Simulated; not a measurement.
**Charge state +1 of V_C in SiC (F-43m)**

Aim: the structure, spin and electronic states of V_C in SiC (F-43m) with charge +1. The model is a cell of 54 host atoms with 1 C taken out.

Program: an electronic-structure code. Level of theory: plane-wave PAW DFT, r2SCAN; relaxation and single points of a defect supercell at fixed charge in a uniform background. Results are calculated unless marked as measured.

## (1) The starting structure

The cell holds 53 atoms: 27 Si and 26 C. Cell: a = 9.242 Å, b = 9.242 Å, c = 9.242 Å, α = 60.0°, β = 60.0°, γ = 60.0°. It derives from SiC (space group F-43m). Nearest the centre at fractional (0.417, 0.417, 0.417): Si28 at 1.89 Å, Si32 at 1.89 Å, Si44 at 1.89 Å, Si27 at 1.89 Å, C45 at 3.08 Å, C33 at 3.08 Å, C43 at 3.08 Å, C16 at 3.08 Å. The cell carries charge +1.

Known beforehand: the electronic dielectric constant, 7.06, and the static one, 10.43, computed on the host (DFPT, PBEsol, on the r2SCAN cell), and a cell off the functional's own equilibrium shifts the ionic part.

The cell's shortest repeat is 9.2 Å.

Spin is on, and the cell's moment is fixed at 1 μB.

## (2) Relaxation, r2SCAN

Random displacements of about 0.05 Å break the site symmetry at the start, so that the relaxation can reach a distorted minimum if there is one. Forces are taken on a 2×2×2 shifted mesh. The cell holds 1 electron fewer than the neutral one, with a uniform background that keeps it neutral on the whole. The electron count is odd, so at least one spin is unpaired; this run locks the moment at 1 μB.

Contents of qp1_M1.relax/input.yaml:

```yaml
crystal:
  lattice:
    - [0.0, 6.53488873, 6.53488873]
    - [6.53488873, 0.0, 6.53488873]
    - [6.53488873, 6.53488873, 0.0]
  atoms:
    - { symbol: Si, position: [0.0, 0.0, 0.0] }
    - { symbol: C, position: [0.08333333, 0.08333333, 0.08333333] }
    - { symbol: Si, position: [0.0, 0.0, 0.33333333] }
    - { symbol: C, position: [0.08333333, 0.08333333, 0.41666667] }
    - { symbol: Si, position: [0.0, 0.0, 0.66666667] }
    - { symbol: C, position: [0.08333333, 0.08333333, 0.75] }
    - { symbol: Si, position: [0.0, 0.33333333, 0.0] }
    - { symbol: C, position: [0.08333333, 0.41666667, 0.08333333] }
    - { symbol: Si, position: [0.0, 0.33333333, 0.33333333] }
    - { symbol: C, position: [0.08333333, 0.41666667, 0.41666667] }
    - { symbol: Si, position: [0.0, 0.33333333, 0.66666667] }
    - { symbol: C, position: [0.08333333, 0.41666667, 0.75] }
    - { symbol: Si, position: [0.0, 0.66666667, 0.0] }
    - { symbol: C, position: [0.08333333, 0.75, 0.08333333] }
    - { symbol: Si, position: [0.0, 0.66666667, 0.33333333] }
    - { symbol: C, position: [0.08333333, 0.75, 0.41666667] }
    - { symbol: Si, position: [0.0, 0.66666667, 0.66666667] }
    - { symbol: C, position: [0.08333333, 0.75, 0.75] }
    - { symbol: Si, position: [0.33333333, 0.0, 0.0] }
    - { symbol: C, position: [0.41666667, 0.08333333, 0.08333333] }
    - { symbol: Si, position: [0.33333333, 0.0, 0.33333333] }
    - { symbol: C, position: [0.41666667, 0.08333333, 0.41666667] }
    - { symbol: Si, position: [0.33333333, 0.0, 0.66666667] }
    - { symbol: C, position: [0.41666667, 0.08333333, 0.75] }
    - { symbol: Si, position: [0.33333333, 0.33333333, 0.0] }
    - { symbol: C, position: [0.41666667, 0.41666667, 0.08333333] }
    - { symbol: Si, position: [0.33333333, 0.33333333, 0.33333333] }
    - { symbol: Si, position: [0.33333333, 0.33333333, 0.66666667] }
    - { symbol: C, position: [0.41666667, 0.41666667, 0.75] }
    - { symbol: Si, position: [0.33333333, 0.66666667, 0.0] }
    - { symbol: C, position: [0.41666667, 0.75, 0.08333333] }
    - { symbol: Si, position: [0.33333333, 0.66666667, 0.33333333] }
    - { symbol: C, position: [0.41666667, 0.75, 0.41666667] }
    - { symbol: Si, position: [0.33333333, 0.66666667, 0.66666667] }
    - { symbol: C, position: [0.41666667, 0.75, 0.75] }
    - { symbol: Si, position: [0.66666667, 0.0, 0.0] }
    - { symbol: C, position: [0.75, 0.08333333, 0.08333333] }
    - { symbol: Si, position: [0.66666667, 0.0, 0.33333333] }
    - { symbol: C, position: [0.75, 0.08333333, 0.41666667] }
    - { symbol: Si, position: [0.66666667, 0.0, 0.66666667] }
    - { symbol: C, position: [0.75, 0.08333333, 0.75] }
    - { symbol: Si, position: [0.66666667, 0.33333333, 0.0] }
    - { symbol: C, position: [0.75, 0.41666667, 0.08333333] }
    - { symbol: Si, position: [0.66666667, 0.33333333, 0.33333333] }
    - { symbol: C, position: [0.75, 0.41666667, 0.41666667] }
    - { symbol: Si, position: [0.66666667, 0.33333333, 0.66666667] }
    - { symbol: C, position: [0.75, 0.41666667, 0.75] }
    - { symbol: Si, position: [0.66666667, 0.66666667, 0.0] }
    - { symbol: C, position: [0.75, 0.75, 0.08333333] }
    - { symbol: Si, position: [0.66666667, 0.66666667, 0.33333333] }
    - { symbol: C, position: [0.75, 0.75, 0.41666667] }
    - { symbol: Si, position: [0.66666667, 0.66666667, 0.66666667] }
    - { symbol: C, position: [0.75, 0.75, 0.75] }
  host:
    repeats: [3, 3, 3]
    atoms:
      - { symbol: Si, position: [0.0, 0.0, 0.0] }
      - { symbol: C, position: [0.25, 0.25, 0.25] }
total_charge: 1
basis:
  ecutwfc: 500
  xc_grid: 2
hamiltonian:
  xc: r2scan
  pseudopotentials: { kind: paw, paw: { folder: soft_1 } }
kpoints:
  mp_grid: { grid: [2, 2, 2], shift: [0.5, 0.5, 0.5] }
magnetization:
  spin_polarized: true
  initial_magnetization: 1
  spin_locking: { lock_magnetization: hard }
scf:
  occupations: { method: fixed }
  max_iter: 100
output:
  forces: true
  charged_corrections:
    epsilon: 7.06
    static_epsilon: 10.43
    defect_position: [0.416667, 0.416667, 0.416667]
relax:
  f_tol: 0.02
  max_steps: 80
  random_displacement: { amplitude: 0.05, seed: 215 }
checkpoint:
  write: "../qp1_M1.relax.run"
  compress: false
  write_wavefunctions: true
  write_every: 100000
```

Run with:

```
dft run input.yaml --threads 4 --pin off --max-ram 7536MiB --backend cpu --events-out ev --progress --plain --runs-dir out
```

Numbers of over 12 decimals in the logs are rounded to 6 here.

The program printed:

```text
[... repeated set-up lines and file paths are left out, and long positions are rounded to six places ...]
Warning: This run holds its total moment fixed (magnetization.spin_locking.lock_magnetization: hard) and mixes its density by anderson or broyden (scf.mixing.algorithm, typed or taken by auto). [...]
Engine: dft, x86_64-unknown-linux-gnu
Pseudopotentials: kind: paw
Pseudopotential: Si, paw, valence charge 4, recommended cutoff 500 eV (meta_gga), soft_1/Si.paw
Pseudopotential: C, paw, valence charge 4, recommended cutoff 500 eV (meta_gga), soft_1/C.paw
Functional definition: r2SCAN
  parameter k0 = 0.174
  parameter k1 = 0.065
  parameter a1 = 4.9479
  exchange = r2scan_x(k0 = k0, k1 = k1, a1 = a1)
  correlation = r2scan_c
Crystal: 53 atoms, lattice volume = 558.142 Å³
Basis set: ecut = 500 eV, 14163 PW (Γ), exchange–correlation on 144×144×144 points (8 copies of the dense FFT grid, shifted against one another)
Bands: 159, of which v1, the nominal top of the filled ones, is band 106 counted from 1 (105 counted from 0)
Symmetry: 1 space group operations
k-points: 4 of 8 (time reversal used)
Non-local potential: Si, projectors of the file, l = 0: 2, l = 1: 2, l = 2: 1
Non-local potential: C, projectors of the file, l = 0: 2, l = 1: 2, l = 2: 1
PAW form: soft (Blöchl's): semilocal exchange-correlation on the pseudo side does not see the compensation charge
PAW frozen core: Si, regenerated for the run's functional (the file was generated under x = pbe(κ = 0.804, μ = 0.219515), c = pbe(β = 0.066725))
PAW frozen core: C, regenerated for the run's functional (the file was generated under x = pbe(κ = 0.804, μ = 0.219515), c = pbe(β = 0.066725))
PAW one-centre angular grid: Si, 302 points (default); XC on 160 Gauss nodes
PAW one-centre angular grid: C, 302 points (default); XC on 219 of its mesh's 2255 points in the sphere
Initial density: superposition of atomic densities (chi_scale 0.1, normalization cell)
Starting moments: Σ|m| = 1 μB on 53 of 53 sites
Initial wavefunctions: pseudopotential atomic-orbital guess
Functional: x = r2scan, c = r2scan; τ floored in thin density (d = 2e-4 eV/Å³)
SCF iter   1: F=—  HF=-23857.544476 eV  |F-HF|=—  |Δ(HF+E_count)|=         —  Δρ=7.33e-2 (↑7.21e-2 ↓7.33e-2)  dr2=1.54e2  dr2_τ=3.72e0  dr2_m=1.06e-2  M=1.000 μB ∫|m|=1.000 μB  β_m=1.20  ethr=3.10e-3  ⟨swp⟩=5.0  Hψ=4458  notcnv=0  defer=399
preconditioner: auto → Resta (q_TF=auto, 2.320 Å⁻¹)  ε∞=3.9  [insulator: Δε(μ)=0.242 eV  Ē_g=13.513 eV  n_scr=112 (ndim 8)  ℏωp=22.8 eV  f_vac=0.000  ε∞_Penn≈3.9]
spin=Collinear: Resta preconditioning applied to the charge; magnetization (m = ρ↑ − ρ↓) channel mixes plain (no charge-response kernel on spin).
SCF iter   2: F=—  HF=-23827.168205 eV  |F-HF|=—  |Δ(HF+E_count)|=    3.04e1  Δρ=4.18e-2 (↑4.18e-2 ↓4.18e-2)  dr2=4.87e1  dr2_τ=2.03e-1  dr2_m=5.14e-3  M=1.000 μB ∫|m|=1.043 μB  β_m=1.20  ethr=3.10e-3  ⟨swp⟩=3.0  Hψ=2252  notcnv=0  defer=398  κ⁻¹=1.0e0(r=1)
SCF iter   3: F=—  HF=-23817.831864 eV  |F-HF|=—  |Δ(HF+E_count)|=    9.34e0  Δρ=1.58e-2 (↑1.58e-2 ↓1.58e-2)  dr2=3.88e0  dr2_τ=1.75e-2  dr2_m=1.67e-3  M=1.000 μB ∫|m|=1.150 μB  β_m=1.20  ethr=3.10e-3  ⟨swp⟩=3.1  Hψ=2182  notcnv=0  defer=403  κ⁻¹=5.7e-2(r=2)
SCF iter   4: F=—  HF=-23818.211380 eV  |F-HF|=—  |Δ(HF+E_count)|=   3.80e-1  Δρ=1.05e-2 (↑1.05e-2 ↓1.05e-2)  dr2=1.44e0  dr2_τ=7.39e-3  dr2_m=1.10e-4  M=1.000 μB ∫|m|=1.138 μB  β_m=1.20  ethr=1.84e-3  ⟨swp⟩=3.0  Hψ=1794  notcnv=0  defer=410  κ⁻¹=3.4e-3(r=3)
SCF iter   5: F=—  HF=-23818.458067 eV  |F-HF|=—  |Δ(HF+E_count)|=   2.47e-1  Δρ=1.22e-3 (↑1.16e-3 ↓1.22e-3)  dr2=2.87e-2  dr2_τ=2.83e-4  dr2_m=3.33e-4  M=1.000 μB ∫|m|=1.134 μB  β_m=1.20  ethr=6.83e-4  ⟨swp⟩=3.0  Hψ=1752  notcnv=0  defer=411  κ⁻¹=9.5e-5(r=4)
SCF iter   6: F=—  HF=-23818.460369 eV  |F-HF|=—  |Δ(HF+E_count)|=   2.30e-3  Δρ=7.46e-4 (↑7.46e-4 ↓7.45e-4)  dr2=1.06e-2  dr2_τ=5.19e-5  dr2_m=4.11e-5  M=1.000 μB ∫|m|=1.122 μB  β_m=1.20  ethr=1.36e-5  ⟨swp⟩=2.6  Hψ=1552  notcnv=0  defer=412  κ⁻¹=7.4e-5(r=5)
SCF iter   7: F=—  HF=-23818.462112 eV  |F-HF|=—  |Δ(HF+E_count)|=   1.74e-3  Δρ=3.14e-4 (↑3.06e-4 ↓3.14e-4)  dr2=1.39e-3  dr2_τ=7.36e-6  dr2_m=1.59e-5  M=1.000 μB ∫|m|=1.122 μB  β_m=1.20  ethr=5.00e-6  ⟨swp⟩=2.9  Hψ=1555  notcnv=0  defer=412  κ⁻¹=6.0e-6(r=6)
SCF iter   8: F=—  HF=-23818.462280 eV  |F-HF|=—  |Δ(HF+E_count)|=   1.67e-4  Δρ=2.01e-4 (↑1.99e-4 ↓2.01e-4)  dr2=5.61e-4  dr2_τ=3.11e-6  dr2_m=3.08e-6  M=1.000 μB ∫|m|=1.121 μB  β_m=1.20  ethr=6.58e-7  ⟨swp⟩=2.0  Hψ=1891  notcnv=0  defer=412  κ⁻¹=2.9e-6(r=7)
SCF iter   9: F=—  HF=-23818.462516 eV  |F-HF|=—  |Δ(HF+E_count)|=   2.37e-4  Δρ=3.86e-5 (↑3.86e-5 ↓3.75e-5)  dr2=2.70e-5  dr2_τ=1.56e-7  dr2_m=9.61e-7  M=1.000 μB ∫|m|=1.122 μB  β_m=1.20  ethr=2.66e-7  ⟨swp⟩=2.1  Hψ=1709  notcnv=0  defer=412  κ⁻¹=2.0e-7(r=8)
SCF iter  10: F=—  HF=-23818.462527 eV  |F-HF|=—  |Δ(HF+E_count)|=   1.10e-5  Δρ=2.00e-5 (↑1.91e-5 ↓2.00e-5)  dr2=7.64e-6  dr2_τ=3.00e-8  dr2_m=6.77e-8  M=1.000 μB ∫|m|=1.121 μB  β_m=1.20  ethr=4.74e-9  ⟨swp⟩=4.5  Hψ=3632  notcnv=0  κ⁻¹=1.2e-7(r=8)
SCF iter  11: F=—  HF=-23818.462527 eV  |F-HF|=—  |Δ(HF+E_count)|=   3.29e-7  Δρ=9.47e-6 (↑9.47e-6 ↓8.78e-6)  dr2=1.48e-6  dr2_τ=8.23e-9  dr2_m=4.41e-8  M=1.000 μB ∫|m|=1.121 μB  β_m=1.20  ethr=3.62e-9  ⟨swp⟩=4.0  Hψ=3593  notcnv=0  κ⁻¹=3.6e-7(r=8)
SCF iter  12: F=-23818.462527 eV  HF=-23818.462527 eV  |F-HF|=7.96e-8  |Δ(HF+E_count)|=   4.61e-7  Δρ=4.72e-6 (↑4.51e-6 ↓4.72e-6)  dr2=4.22e-7  dr2_τ=1.96e-9  dr2_m=6.21e-9  M=1.000 μB ∫|m|=1.121 μB  ethr=6.99e-10  ⟨swp⟩=3.5  Hψ=2863  notcnv=0
SCF 1 converged in 12 iterations: F = -23818.462527 eV  dr2 = 4.22e-7
  greatest PAW one-centre occupation: 0.669 electrons in one spin orbital (limit 2), on the C atom at site 25 (counted from 0), in its partial waves of l = 0
relax step   1: F+E_penalty+E_count = -23818.46252723 eV  Δ(F+E_penalty+E_count) = +0.000e0 eV  max|allowed force component| = 2.229e0 eV/Å  Δτ_max = 0.0000 Å  (12 SCF iters, dr2 threshold 1.00e-5 eV, accepted)
[... the SCF cycles and remarks between the steps are left out from here to the last step ...]
relax step   2: F+E_penalty+E_count = -23819.88203826 eV  Δ(F+E_penalty+E_count) = -1.420e0 eV  max|allowed force component| = 1.007e0 eV/Å  Δτ_max = 0.1191 Å  (8 SCF iters, dr2 threshold 1.00e-4 eV, accepted)
relax step   3: F+E_penalty+E_count = -23820.32221052 eV  Δ(F+E_penalty+E_count) = -4.402e-1 eV  max|allowed force component| = 6.201e-2 eV/Å  Δτ_max = 0.0416 Å  (6 SCF iters, dr2 threshold 6.33e-5 eV, accepted)
relax step   4: F+E_penalty+E_count = -23820.32440429 eV  Δ(F+E_penalty+E_count) = -2.194e-3 eV  max|allowed force component| = 4.698e-2 eV/Å  Δτ_max = 0.0227 Å  (10 SCF iters, accepted)
relax step   5: F+E_penalty+E_count = -23820.32460651 eV  Δ(F+E_penalty+E_count) = -2.022e-4 eV  max|allowed force component| = 3.153e-2 eV/Å  Δτ_max = 0.0117 Å  (9 SCF iters, accepted)
relax step   6: F+E_penalty+E_count = -23820.32482259 eV  Δ(F+E_penalty+E_count) = -2.161e-4 eV  max|allowed force component| = 1.895e-2 eV/Å  Δτ_max = 0.0065 Å  (7 SCF iters, dr2 threshold 4.48e-7 eV, accepted)
iter 1 solved again at ethr=7.87e-12 eV; its pass at ethr=3.10e-3 eV (dr2=1.66e-8 eV) is discarded
SCF iter   1: F=—  HF=-23820.324823 eV  |F-HF|=—  |Δ(HF+E_count)|=         —  Δρ=1.04e-6 (↑8.44e-7 ↓1.04e-6)  dr2=1.66e-8  dr2_τ=5.60e-11  dr2_m=8.06e-10  M=1.000 μB ∫|m|=1.114 μB  β_m=1.20  ethr=7.87e-12  ⟨swp⟩=1.0  Hψ=3008  notcnv=0  defer=391
SCF iter   2: F=-23820.324823 eV  HF=-23820.324823 eV  |F-HF|=3.56e-9  |Δ(HF+E_count)|=   9.47e-9  Δρ=6.98e-7 (↑5.95e-7 ↓6.98e-7)  dr2=8.31e-9  dr2_τ=2.34e-11  dr2_m=1.35e-10  M=1.000 μB ∫|m|=1.114 μB  ethr=7.85e-12  ⟨swp⟩=1.9  Hψ=2915  notcnv=0
SCF 7 converged in 2 iterations: F = -23820.324823 eV  dr2 = 8.31e-9
relax step   7: F+E_penalty+E_count = -23820.32482260 eV  Δ(F+E_penalty+E_count) = -5.537e-9 eV  max|allowed force component| = 1.898e-2 eV/Å  Δτ_max = 0.0000 Å  (2 SCF iters, accepted)
NSCF: frozen V_eff on 4 k-points
the band table was solved once a step of the walk had ended and its energy, with any forces and stress, was formed, with the checks that follow a solve (7607 applications of the Hamiltonian). They found nothing against the state; [...]
iter 1 solved again at ethr=3.93e-12 eV; its pass at ethr=3.10e-3 eV (dr2=8.30e-9 eV) is discarded
SCF iter   1: F=—  HF=-23820.324823 eV  |F-HF|=—  |Δ(HF+E_count)|=         —  Δρ=6.99e-7 (↑5.95e-7 ↓6.99e-7)  dr2=8.30e-9  dr2_τ=2.34e-11  dr2_m=1.37e-10  M=1.000 μB ∫|m|=1.114 μB  β_m=1.20  ethr=3.93e-12  ⟨swp⟩=1.0  Hψ=3536  notcnv=0
SCF iter   2: F=-23820.324823 eV  HF=-23820.324823 eV  |F-HF|=2.28e-9  |Δ(HF+E_count)|=   3.04e-9  Δρ=5.01e-7 (↑4.53e-7 ↓5.01e-7)  dr2=4.47e-9  dr2_τ=1.28e-11  dr2_m=3.93e-11  M=1.000 μB ∫|m|=1.114 μB  ethr=3.93e-12  ⟨swp⟩=3.0  Hψ=2337  notcnv=0
SCF 8 converged in 2 iterations: F = -23820.324823 eV  dr2 = 4.47e-9
NSCF: frozen V_eff on 4 k-points
the band table was solved once a step of the walk had ended and its energy, with any forces and stress, was formed, with the checks that follow a solve (4786 applications of the Hamiltonian). They found nothing against the state; [...]
SCF converged after 2 iterations
Stability not checked: this state was not tested for a lower state beside it, because the mixer in use, unlike msr1, does not test its closes by its own steps (another_mixer; see scf.mixing.algorithm and scf.lower_state_search)
Magnetization: 1.0000 μB (106.0000 up, 105.0000 down)
Absolute magnetization: 1.1173 μB (∫|ρ↑−ρ↓|, with the PAW one-centre terms)
Spin contamination: 0.0094 ħ² per cell (⟨S²⟩ above its minimum at these occupations)
Per-site moments (μB) at R_I (Å): [(0.000489673, 0.777593), (0.000823807, 0.775545), (0.00676141, 0.775545), [... 50 left out ...]
Free energy (F): -23820.324823 eV
Harris-Foulkes:  -23820.324823 eV  (|F-HF|=2.28e-9)
Internal energy: -23820.324823 eV  (E = F + TS)
E sigma→0 (E₀):  -23820.324823 eV
Fermi energy:    11.237046 (↑ 11.237046, ↓ 8.988741) eV
--- Per-component energies (eV) ---
  E_band       = 643.589477
  E_kinetic    = 3496.126771
  E_local      = -2648.610317  (includes V_loc(G=0)·N_el)
  E_nonlocal   = 1162.393828
  E_hartree    = 914.557851
  E_xc         = -2676.669035
  E_vxc        = -3095.331887  (∫ρ·V_xc dr)
  E_paw        = -16634.780139  (= ΣΔE_a)
  E_vpaw       = -243.868629  (= ΣTr[D̂ρ^β])
  E_aug_tail   = 0.000392  (compensation charges beyond the density's cutoff)
  E_vtau       = 143.763609  (kinetic-family band-sum trace: ∫τ·v_τ [+ j·A + Jᵃ·Aᵃ] dr)
  E_ewald      = -7430.636359
  E_core_change = -2.707815  (= ΣΔE_core)
  E_smearing   = -0.000000  (= −TS)
  E_closure    = -0.000000  (closes the sum)
  E_deformation_potential = 17.859056  (in the stress; not in F)
  Σ components = -23820.324823   (vs F -23820.324823, Δ=0.00e0)
--- Forces (eV/Å), atoms counted from 1 ---
  atom   1  Si     0.00155225     0.00140927     0.00085988
  atom   2  C     -0.00038237    -0.00059734    -0.00060591
  [... 9 atoms left out ...]
  atom  12  C     -0.00162237    -0.00050603     0.00022407
  [... 3 atoms left out ...]
  atom  16  C      0.00059835    -0.00237719     0.00169702
  [... 10 atoms left out ...]
  atom  27  Si     0.01113317     0.01309461    -0.00683184
  atom  28  Si    -0.00615505     0.00841575     0.01041798
  atom  29  C     -0.00046944    -0.00193440    -0.00178833
  [... 2 atoms left out ...]
  atom  32  Si     0.00124303     0.00456178    -0.00954905
  atom  33  C      0.00088234    -0.00317138     0.00379989
  [... 5 atoms left out ...]
  atom  39  C     -0.00108150     0.00191399    -0.00031339
  [... 4 atoms left out ...]
  atom  44  Si     0.00512685    -0.01907618     0.00076286
  atom  45  C     -0.00303767     0.00400992     0.00065599
  [... 8 atoms left out ...]
  max |Σ_I F_I| component: 4.54e-3 eV/Å
--- Charged-cell corrections in eV (Makov–Payne, q = +1.000 e, ε = 10.430) ---
  F (periodic)     = -23820.324823  (uncorrected; the corrections below are reported, never added to it)
  E_corr1          = +0.242156  (monopole, q²α_M/2εL)
  F Makov-Payne    = -23820.082666  (F + E_corr1; no measured alignment; for a localised charge, not one spread in a band: unchecked)
  no potential alignment in this run, which stands beside a crystal: run the host's input off dft write-host-input, and read the two finished runs by dft place-levels (neither reads a slab, a wire or a sheet, whose cell leaves a vacuum)
--- Band table (eV; the first three rows and the last of 8) ---
  k-point 0 ↑: bands = ["-6.7803", "-5.7030", "-5.0582", "-5.0571", [... 151 left out ...] "17.7098", "17.7168", "17.8141", "17.8146"]
  k-point 1 ↑: bands = ["-6.4178", "-6.0537", "-5.6820", "-5.3885", [... 151 left out ...] "17.7100", "17.7846", "17.8203", "17.9180"]
  [... further k-points left out ...]
--- Relaxed structure (7 steps of the walk, 7 accepted, 0 SCFs on fresh bases) ---
  F+E_penalty+E_count = -23820.32482260 eV   max|allowed force component| = 1.898e-2 eV/Å
  atoms:
    - { symbol: Si, position: [0.000112, 7.546009132126943e-5, 0.000208] }
    - { symbol: C, position: [0.083553, 0.083481, 0.083651] }
    [... 9 atoms left out ...]
    - { symbol: C, position: [0.083330, 0.417650, 0.749263] }
    [... 3 atoms left out ...]
    - { symbol: C, position: [0.083358, 0.749041, 0.417813] }
    [... 10 atoms left out ...]
    - { symbol: Si, position: [0.330081, 0.330248, 0.329942] }
    - { symbol: Si, position: [0.331260, 0.331260, 0.674725] }
    - { symbol: C, position: [0.417853, 0.417791, 0.749421] }
    [... 2 atoms left out ...]
    - { symbol: Si, position: [0.331285, 0.674485, 0.331292] }
    - { symbol: C, position: [0.417837, 0.749163, 0.417922] }
    [... 5 atoms left out ...]
    - { symbol: C, position: [0.749172, 0.083223, 0.417833] }
    [... 4 atoms left out ...]
    - { symbol: Si, position: [0.674717, 0.331076, 0.331516] }
    - { symbol: C, position: [0.749315, 0.417793, 0.417956] }
    [... 8 atoms left out ...]
```

The job ended after 8 min (4 threads of Intel Xeon Platinum 8175M at 2.50GHz (Skylake/Cascade Lake), shared host; peak memory 3.2 GiB).

Step by step:

```
step  energy less that of the first step (eV)  largest force component (eV/Å)
   1                                   0.0000                          2.2286
   2                                  -1.4195                          1.0065
   3                                  -1.8597                          0.0620
   4                                  -1.8619                          0.0470
   5                                  -1.8621                          0.0315
   6                                  -1.8623                          0.0190
   7                                  -1.8623                          0.0190
```

The atoms that moved most (Å, from the sites as typed, ahead of the random displacement, the mean shift of all atoms taken out):

```
atom      dx      dy      dz  length
Si27  -0.046  -0.048  -0.045   0.081
Si44  -0.031   0.036   0.034   0.059
Si28   0.035   0.035  -0.031   0.058
Si32   0.034  -0.031   0.034   0.057
 Si9  -0.012  -0.001  -0.001   0.012
Si21  -0.001  -0.012  -0.001   0.012
Si25  -0.001  -0.001  -0.012   0.012
 C45   0.012  -0.001  -0.001   0.012
```

The largest force component ends at 0.0190 eV/Å, within the tolerance of 0.02 eV/Å. The energy fell by 1.86 eV, counted from the randomly displaced start.

Neighbours of the ideal centre at the end:

```
atom  distance (Å)
Si32         1.945
Si44         1.947
Si28         1.947
Si27         1.960
 C22         3.072
 C10         3.072
 C26         3.073
 C43         3.075
 C16         3.076
 C31         3.076
 C12         3.077
 C24         3.077
 C39         3.077
 C33         3.084
 C45         3.085
 C29         3.086
```

(Part 1 of 2 ends here.)

[Logs are printed without paths, hosts, clocks, repeated set-up lines and the standing remarks that a program may print on its own settings, such as how far it seeks lower states.]

[Hosts, paths, dates, database ids (printed as entryN), source tags and the programs' standing remarks are cut or masked in the printed files.]

[A defect's name tells the site on which it was built; relaxed atoms can leave that site.]

[For some hosts the program warned that the k-mesh of the response run may be too coarse for force constants and the static dielectric constant; such warnings are not shown here.]
